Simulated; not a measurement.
# Calculated records

```
How TiMn3P (model structure) absorbs and reflects light
1.0
     4.15923    0.00000    0.00000
     0.00000    4.15923    0.00000
     0.00000    0.00000    4.15923
Mn Ti P
3 1 1
Direct
  0.50000 0.50000 0.00000
  0.50000 0.00000 0.50000
  0.00000 0.50000 0.50000
  0.00000 0.00000 0.00000
  0.50000 0.50000 0.50000
# method: DFT, PBE, plane-wave PAW, default files, scalar-relativistic, independent-particle optical response without local fields (and 2 further levels or steps)
# program: unnamed code
# settings of one run: response mesh 8×8×8, line width 0.1 eV, carrier damping 0.1 eV, cutoff 420 eV, Fermi-Dirac occupations, smearing width 0.1 eV, geometry relaxed, collinear spin, starting moments 4 4 4 1 0 μB
# cost: 3 runs, 5.6 min in all on 2 threads of Intel Xeon Platinum 8259CL at 2.50GHz (Skylake/Cascade Lake), shared host (the runs of this entry)
# notes: The structure was built from a prototype and need not be the compound’s stable phase. The run is spin-polarised, with a total moment of 4.00 μB a cell (absolute 6.72). The program’s warnings: optics on partly filled bands and seeded moment not kept. The Fermi-Dirac width of 0.1 eV acts as an electron temperature of 1200 K in the carriers’ term. In the base run ε includes the program’s bounded estimate of what the bands above those summed add. Along x the bare Drude plasma energy is 2.0 eV; Re ε first rises through zero at 0.20 eV, far lower, because interband transitions screen the carriers. [rest of the remark cut]
# gap on the path: 0 eV
# main peak of the optical conductivity above 1 eV, first axis: 35.1 eV
# Drude plasma energy, first axis: 1.99 eV
# centre of weight of the strongest loss peak in the window, first axis: 20.3 eV
```

[Logs are printed without paths, hosts, clocks, repeated set-up lines and the standing remarks that a program may print on its own settings, such as how far it seeks lower states.]

[Hosts, paths, dates, database ids (printed as entryN), source tags and the programs' standing remarks are cut or masked in the printed files.]
